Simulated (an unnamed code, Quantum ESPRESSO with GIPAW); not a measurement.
# GIPAW on a substituted cell, ZnHLi13O8, part 2 of 2

The unnamed code and Quantum ESPRESSO with GIPAW; PBE.

So far. Step 2 (Electric field gradients): The largest coupling is 8.2 MHz, on Zn1 (Zn[4]).

### Step 3. Ground state in pw.x

Level of this step: DFT, PBE, plane-wave PAW (pslibrary 1.0.0 recipes), scalar-relativistic, ground state (Quantum ESPRESSO with GIPAW).

The magnetic response is built on the occupied wave functions of its own program, converged tightly since errors pass straight into the currents.

A patched development version of Quantum ESPRESSO. The PAW files were made with ld1.x from the pslibrary 1.0.0 recipes, with GIPAW reconstruction switched on.

Contents of scf.in:

```
&control
  calculation = 'scf'
  prefix = 'x'
  outdir = './tmp/'
  pseudo_dir = './'
/
&system
  ibrav = 0
  nat = 23
  ntyp = 4
  ecutwfc = 50
  ecutrho = 330
  nbnd = 50
  nosym = .true.
/
&electrons
  conv_thr = 1.0d-09
  mixing_beta = 0.7
  electron_maxstep = 100
/
ATOMIC_SPECIES
  Zn 65.380 Zn.pbe-dn-kjpaw_psl.1.0.0-gipaw.UPF
  H 1.008 H.pbe-kjpaw_psl.1.0.0-gipaw.UPF
  Li 6.940 Li.pbe-sl-kjpaw_psl.1.0.0-gipaw.UPF
  O 15.999 O.pbe-n-kjpaw_psl.1.0.0-gipaw.UPF
CELL_PARAMETERS angstrom
  6.33238201 -0.00043296 0.04019188
  -0.00043296 6.51734884 0.00002564
  0.02857836 0.00001823 4.61553991
ATOMIC_POSITIONS crystal
  Zn 1.00992130 -0.00089821 0.50991094
  H 0.59486673 0.49890631 0.29346404
  Li 0.47216481 0.49918076 -0.07662567
  Li 0.77095598 0.21768459 1.00074930
  Li 1.00905702 0.49913393 0.96378641
  Li 0.49717473 0.99915749 0.54174309
  Li 0.72940869 0.73833969 0.51931818
  Li 0.29063035 0.28095543 0.49240411
  Li 0.23044166 0.77728774 0.99920348
  Li 0.72951667 0.25997221 0.51920363
  Li 0.77083677 0.78050665 1.00089442
  Li 0.23045936 0.22107607 0.99925299
  Li 0.29068330 0.71723880 0.49232420
  Li 0.50197621 0.99920018 0.03394882
  Li 0.00619270 0.49912753 0.47310796
  O 0.74673394 0.49914924 0.24387383
  O 0.26777996 0.99917009 0.27765408
  O 0.50341921 0.76385614 0.77757075
  O 0.99971703 0.73306700 0.72699232
  O 0.99978569 0.26519475 0.72700375
  O 0.24390373 0.49909592 0.21935607
  O 0.50351240 0.23450879 0.77750833
  O 0.74276076 -0.00083808 0.28212097
K_POINTS automatic
  2 2 2 1 1 1
```

The run is started by

```
mpirun -np 4 pw.x -nk 2 -in scf.in > scf.out
```

Log:

```text
bravais-lattice index     =            0
     lattice parameter (alat)  =      11.9667  a.u.
     unit-cell volume          =    1285.4054 (a.u.)^3
     number of atoms/cell      =           23
     number of atomic types    =            4
     number of electrons       =       100.00
     number of Kohn-Sham states=           50
     kinetic-energy cutoff     =      50.0000  Ry
     charge density cutoff     =     330.0000  Ry
     scf convergence threshold =      1.0E-09
     mixing beta               =       0.7000
     number of iterations used =            8  plain     mixing
     Exchange-correlation= SLA-PW-PBX-PBC
                           (   1   4   3   4   0   0   0)
[...]
Zn               12.00    65.38000     Zn( 1.00)
     H                 1.00     1.00800     H ( 1.00)
     Li                3.00     6.94000     Li( 1.00)
     O                 6.00    15.99900     O ( 1.00)

     No symmetry found
[...]
number of k points=     4
[...]
Dense  grid:   130119 G-vectors     FFT dimensions: (  72,  72,  54)

     Smooth grid:    61389 G-vectors     FFT dimensions: (  54,  60,  40)

     Check: negative core charge=   -0.000004

     Initial potential from superposition of free atoms

     starting charge      99.9364, renormalised to     100.0000
     Starting wfcs are  107 randomized atomic wfcs

     Self-consistent Calculation

     iteration #  1     ecut=    50.00 Ry     beta= 0.70
     Davidson diagonalization with overlap
     ethr =  1.00E-02,  avg # of iterations =  2.0

     total energy              =    -773.12567463 Ry
     estimated scf accuracy    <       4.42918025 Ry

     iteration #  2     ecut=    50.00 Ry     beta= 0.70
     Davidson diagonalization with overlap
     ethr =  4.43E-03,  avg # of iterations =  6.0

     total energy              =    -774.55465469 Ry
     estimated scf accuracy    <       5.54593901 Ry

     iteration #  3     ecut=    50.00 Ry     beta= 0.70
     Davidson diagonalization with overlap
     ethr =  4.43E-03,  avg # of iterations =  2.0

     total energy              =    -774.36902856 Ry
     estimated scf accuracy    <       1.18932060 Ry

     iteration #  4     ecut=    50.00 Ry     beta= 0.70
     Davidson diagonalization with overlap
     ethr =  1.19E-03,  avg # of iterations =  6.0

     total energy              =    -775.70715320 Ry
     estimated scf accuracy    <       1.50559559 Ry

     iteration #  5     ecut=    50.00 Ry     beta= 0.70
     Davidson diagonalization with overlap
     ethr =  1.19E-03,  avg # of iterations =  1.0

     total energy              =    -775.14286798 Ry
     estimated scf accuracy    <       0.92768999 Ry

     iteration #  6     ecut=    50.00 Ry     beta= 0.70
     Davidson diagonalization with overlap
     ethr =  9.28E-04,  avg # of iterations =  4.0

     total energy              =    -775.58783864 Ry
     estimated scf accuracy    <       0.39334693 Ry

[...]
total energy              =    -775.59121910 Ry
[...]
iteration # 27     ecut=    50.00 Ry     beta= 0.70
     Davidson diagonalization with overlap
     ethr =  3.46E-11,  avg # of iterations =  4.0

     total energy              =    -775.59121910 Ry
     estimated scf accuracy    <          6.6E-09 Ry

     iteration # 28     ecut=    50.00 Ry     beta= 0.70
     Davidson diagonalization with overlap
     ethr =  6.64E-12,  avg # of iterations =  9.0

     total energy              =    -775.59121911 Ry
     estimated scf accuracy    <          1.5E-09 Ry

     iteration # 29     ecut=    50.00 Ry     beta= 0.70
     Davidson diagonalization with overlap
     ethr =  1.54E-12,  avg # of iterations =  7.8

     End of self-consistent calculation
     [one-electron energies left out]

!    total energy              =    -775.59121911 Ry
     total all-electron energy =     -4994.763510 Ry
     estimated scf accuracy    <          9.4E-10 Ry

     The total energy is the sum of the following terms:
     one-electron contribution =    -285.51208836 Ry
     hartree contribution      =     183.70912669 Ry
     xc contribution           =    -156.80387997 Ry
     ewald contribution        =    -346.04994033 Ry
     one-center paw contrib.   =    -170.93443715 Ry

     convergence has been achieved in  29 iterations
[...]
JOB DONE.
```

### Step 4. Shieldings

A weak, long-wave magnetic field induces currents, and the field that they make at each nucleus is its shielding.

Contents of nmr.in:

```
&inputgipaw
  job = 'nmr'
  prefix = 'x'
  tmp_dir = './tmp/'
  restart_mode = 'from_scratch'
  verbosity = 'low'
  q_gipaw = 0.01
  spline_ps = .true.
  conv_threshold = 1.0d-12
  use_nmr_macroscopic_shape = .false.
  pawproj(1) = .true.
  pawproj(2) = .true.
  pawproj(3) = .true.
  pawproj(4) = .true.
/
```

The run is started by

```
mpirun -np 4 gipaw.x -in nmr.in > nmr.out
```

Log:

```text
[banner, memory and clock lines left out]
[a note of our patched build left out]

     Parallelizing q-star over 1 images

     IMPORTANT: XC functional enforced from input :
     Exchange-correlation= PBE
                           (   1   4   3   4   0   0   0)
     Any further DFT definition will be discarded
     Please, verify this is what you really want

     Check: negative core charge=   -0.000004
[...]
projs nearly linearly dependent: l=0  n1,n2= 1, 2  s=  0.99968852
[...]
alpha_pv=     86.1100 eV

     spline_ps is .false., expect some extrapolation errors

     q-space interpolation up to    60.00 Rydberg

     GIPAW job: nmr
     NMR macroscopic correction: no
[...]
Computing the magnetic susceptibility     isolve=0    ethr=  0.1000E-11
     Starting from scratch
     k-point #    1 of     4      pool #  1
[...]
End of magnetic susceptibility calculation

     f-sum rule (1st term):
           -75.5723         -0.0001          0.0106
            -0.0001        -75.6391          0.0000
             0.0100          0.0000        -75.6667

     f-sum rule (2nd term):
            -0.8386          0.0000         -0.0078
             0.0000         -0.8501         -0.0000
            -0.0079         -0.0000         -0.8499

     f-sum rule (should be   -76.5979):
           -76.4109         -0.0000          0.0028
            -0.0000        -76.4892          0.0000
             0.0021          0.0000        -76.5166

[... susceptibilities left out ...]
     Contributions to the NMR chemical shifts: -------------------------------

     Macroscopic shape contribution in ppm:                    0.00
             0.0000          0.0000          0.0000
             0.0000          0.0000          0.0000
             0.0000          0.0000          0.0000

     Core contribution in ppm:

     Atom  1  Zn  pos: (  1.012202 -0.000992  0.378066)  core sigma:        2275.73
     Atom  2  H   pos: (  0.596145  0.513429  0.217673)  core sigma:           0.00
     Atom  3  Li  pos: (  0.471775  0.513719 -0.052851)  core sigma:           0.00
     Atom  4  Li  pos: (  0.775442  0.223989  0.734304)  core sigma:           0.00
     Atom  5  Li  pos: (  1.013352  0.513637  0.708876)  core sigma:           0.00
     Atom  6  Li  pos: (  0.499541  1.028289  0.398017)  core sigma:           0.00
     Atom  7  Li  pos: (  0.731687  0.759843  0.383145)  core sigma:           0.00
[...]
Atom 15  Li  pos: (  0.008294  0.513697  0.344873)  core sigma:           0.00
     Atom 16  O   pos: (  0.747785  0.513669  0.182492)  core sigma:         271.07
     Atom 17  O   pos: (  0.268959  1.028317  0.204076)  core sigma:         271.07
     Atom 18  O   pos: (  0.506866  0.786120  0.569942)  core sigma:         271.07
     Atom 19  O   pos: (  1.002928  0.754398  0.536227)  core sigma:         271.07
     Atom 20  O   pos: (  1.003028  0.272869  0.536234)  core sigma:         271.07
     Atom 21  O   pos: (  0.244855  0.513648  0.161431)  core sigma:         271.07
     Atom 22  O   pos: (  0.506995  0.241322  0.569895)  core sigma:         271.07
     Atom 23  O   pos: (  0.744019 -0.000913  0.210342)  core sigma:         271.07

     Bare contribution in ppm:

     Atom  1  Zn  pos: (  1.012202 -0.000992  0.378066)  bare sigma:          35.84
[...]
Atom  2  H   pos: (  0.596145  0.513429  0.217673)  bare sigma:          19.87
[...]
Atom  3  Li  pos: (  0.471775  0.513719 -0.052851)  bare sigma:          11.81
[...]
Atom  4  Li  pos: (  0.775442  0.223989  0.734304)  bare sigma:          11.25
[...]
Atom  5  Li  pos: (  1.013352  0.513637  0.708876)  bare sigma:          11.74
[...]
Atom  6  Li  pos: (  0.499541  1.028289  0.398017)  bare sigma:          11.42
[...]
Atom 19  O   pos: (  1.002928  0.754398  0.536227)  para_lq sigma:        -214.01
[...]
Atom 20  O   pos: (  1.003028  0.272869  0.536234)  para_lq sigma:        -214.02
[...]
Atom 21  O   pos: (  0.244855  0.513648  0.161431)  para_lq sigma:        -215.15
[...]
Atom 22  O   pos: (  0.506995  0.241322  0.569895)  para_lq sigma:        -212.53
[...]
Atom 23  O   pos: (  0.744019 -0.000913  0.210342)  para_lq sigma:        -214.69
[...]
Total NMR chemical shifts in ppm: ---------------------------------------
     (adopting the Simpson convention for anisotropy and asymmetry)-----------

     Atom  1  Zn  pos: (  1.012202 -0.000992  0.378066)  Total sigma:        1310.00
[...]
Zn      1    anisotropy:   -131.14    eta:    0.1875
[...]
Atom  2  H   pos: (  0.596145  0.513429  0.217673)  Total sigma:          20.91
[...]
H       2    anisotropy:     20.19    eta:    0.0501
[...]
Atom  3  Li  pos: (  0.471775  0.513719 -0.052851)  Total sigma:          77.49
[...]
Li      3    anisotropy:     11.42    eta:    0.7367
[...]
Atom  4  Li  pos: (  0.775442  0.223989  0.734304)  Total sigma:          77.53
[...]
Li      4    anisotropy:      7.31    eta:    0.7833
[...]
Atom  5  Li  pos: (  1.013352  0.513637  0.708876)  Total sigma:          77.41
[...]
Li      5    anisotropy:     -7.47    eta:    0.1255
[...]
Atom  6  Li  pos: (  0.499541  1.028289  0.398017)  Total sigma:          76.05
[...]
Li      6    anisotropy:     -1.61    eta:    0.0660
[...]
Atom  7  Li  pos: (  0.731687  0.759843  0.383145)  Total sigma:          77.15
[...]
Li      7    anisotropy:      5.77    eta:    0.4670
[...]
Atom  8  Li  pos: (  0.292827  0.289138  0.360742)  Total sigma:          77.23
[...]
Li      8    anisotropy:      8.57    eta:    0.6648
[...]
Atom  9  Li  pos: (  0.234893  0.799963  0.729749)  Total sigma:          77.34
[...]
Li      9    anisotropy:      5.23    eta:    0.3862
[...]
Atom 10  Li  pos: (  0.731827  0.267512  0.383060)  Total sigma:          77.15
[...]
Atom 11  Li  pos: (  0.775285  0.803239  0.734412)  Total sigma:          77.53
[...]
Atom 12  Li  pos: (  0.234949  0.227516  0.729783)  Total sigma:          77.34
[...]
Atom 13  Li  pos: (  0.292850  0.738156  0.360685)  Total sigma:          77.23
[...]
Atom 14  Li  pos: (  0.502051  1.028332  0.027934)  Total sigma:          76.45
[...]
Li     14    anisotropy:     -2.41    eta:    0.9817
[...]
Atom 15  Li  pos: (  0.008294  0.513697  0.344873)  Total sigma:          76.79
[...]
Li     15    anisotropy:     -4.76    eta:    0.2188
[...]
Atom 16  O   pos: (  0.747785  0.513669  0.182492)  Total sigma:         264.47
[...]
O      16    anisotropy:     41.83    eta:    0.1104
[...]
Atom 17  O   pos: (  0.268959  1.028317  0.204076)  Total sigma:         232.31
[...]
O      17    anisotropy:      5.12    eta:    0.2895
[...]
Atom 18  O   pos: (  0.506866  0.786120  0.569942)  Total sigma:         192.43
[...]
O      18    anisotropy:    -42.47    eta:    0.5847
[...]
Atom 19  O   pos: (  1.002928  0.754398  0.536227)  Total sigma:         224.32
[...]
O      19    anisotropy:     23.66    eta:    0.4668
[...]
Atom 20  O   pos: (  1.003028  0.272869  0.536234)  Total sigma:         224.26
[...]
O      20    anisotropy:     23.74    eta:    0.4733
[...]
Atom 21  O   pos: (  0.244855  0.513648  0.161431)  Total sigma:         185.55
[...]
O      21    anisotropy:    -61.76    eta:    0.3666
[...]
Atom 22  O   pos: (  0.506995  0.241322  0.569895)  Total sigma:         192.42
[...]
O      22    anisotropy:    -42.44    eta:    0.5835
[...]
Atom 23  O   pos: (  0.744019 -0.000913  0.210342)  Total sigma:         225.74
[...]
O      23    anisotropy:    -30.08    eta:    0.0914
[...]
```

This build of gipaw.x prints that it isn't audited and that its numbers are no references by themselves.

The f-sum rule, a check on cutoff and mesh, is missed by at most 0.19 electrons on its diagonal, or 0.008 an atom.

A miss over 0.008 electrons an atom is taken as too large, so these shieldings are not used. Thin k sampling, cutoff and PAW data all enter the sum rule, and none was varied here.

### Step 5. Sites, surroundings and quadrupolar couplings

The field gradients don't hang on that run, so they can still be read by class. Neighbours count within bond cut-offs, each next neighbour once. C_Q is for 7Li, 2H, 17O and 67Zn.

| atom | surroundings | further | mean bond (Å) | C_Q (MHz) | η_Q |
| --- | --- | --- | --- | --- | --- |
| Zn1 | Zn[4] | nearest cations 8 Li | 1.988 | 8.24 | 0.71 |
| H2 | H of hydroxide | next anion at 2.25 Å | 0.986 | 0.247 | 0.03 |
| Li3 | Li[4] | nearest cations 9 Li | 1.999 | -0.434 | 0.67 |
| Li4 (×2) | Li[4] | nearest cations 5 Li | 2.005 | -0.247 | 0.25 |
| Li5 | Li[4] | nearest cations 6 Li | 1.939 | -0.225 | 0.46 |
| Li6 | Li[4] | nearest cations 6 Li | 1.906 | -0.073 | 0.65 |
| Li7 (×2) | Li[4] | nearest cations 5 Li, 1 Zn | 1.967 | 0.185 | 0.70 |
| Li8 (×2) | Li[4] | nearest cations 6 Li, 1 Zn | 2.016 | 0.249 | 0.53 |
| Li9 (×2) | Li[4] | nearest cations 5 Li | 1.998 | -0.113 | 0.49 |
| Li14 | Li[4] | nearest cations 6 Li | 1.911 | -0.105 | 0.56 |
| Li15 | Li[4] | nearest cations 6 Li | 1.927 | -0.185 | 0.34 |
| O16 | O bound to HLi7 | - | 1.959 | -8.05 | 0.08 |
| O17 | O bound to Li6Zn | - | 1.970 | -2.42 | 0.31 |
| O18 (×2) | O bound to Li7 | - | 1.922 | 0.77 | 0.69 |
| O19 (×2) | O bound to Li6Zn | - | 1.972 | -2.62 | 0.12 |
| O21 | O bound to Li7 | - | 1.970 | -0.86 | 0.42 |
| O23 | O bound to Li6Zn | - | 1.970 | -2.44 | 0.36 |

### Step 6. Results

```json
{"7Li, Li with 4 neighbours": "13 atoms, mean P_Q 0.21 MHz", "2H, H of hydroxide": "1 atom, mean P_Q 0.25 MHz", "17O, O bound to Li7": "3 atoms, mean P_Q 0.84 MHz", "17O, O bound to Li6Zn": "4 atoms, mean P_Q 2.55 MHz", "17O, O bound to HLi7": "1 atom, mean P_Q 8.06 MHz", "67Zn, Zn with 4 neighbours": "1 atom, mean P_Q 8.89 MHz"}
```

The shieldings were not obtained, since the f-sum rule is missed by 0.19 electrons; the structure and its quadrupolar couplings stand. The cell shrank by 1.5 % in volume. Not shown: 1 further run without a result: pw.x (a misspelt key) stopped with an error. One random arrangement in a small cell stands for the disorder here; a real sample averages over many. In tests on four oxide crystals this set-up gave field gradients 2 to 6 % above those of a second PAW code at oxygen, and 10 % below at Al in corundum. Shieldings of H without the shape term lie 6.7 ppm below those of a spherical sample. Hydrogen's values are less sure: it is a fixed classical nucleus here, and the bulk susceptibility matters on its narrow scale.

[Banner, clock, file and message-heading lines were taken out of the pw.x and gipaw.x logs.]

[Logs are printed without paths, hosts, clocks, repeated set-up lines and the standing remarks that a program may print on its own settings, such as how far it seeks lower states.]

[Hosts, paths, dates, database ids (printed as entryN), source tags and the programs' standing remarks are cut or masked in the printed files.]

[Where a shifted k mesh is named, it is that of the shielding runs; field gradients and relaxations by the unnamed code can have run on the unshifted mesh.]

[This study's Quantum ESPRESSO runs used a patched development version (8.0dev).]
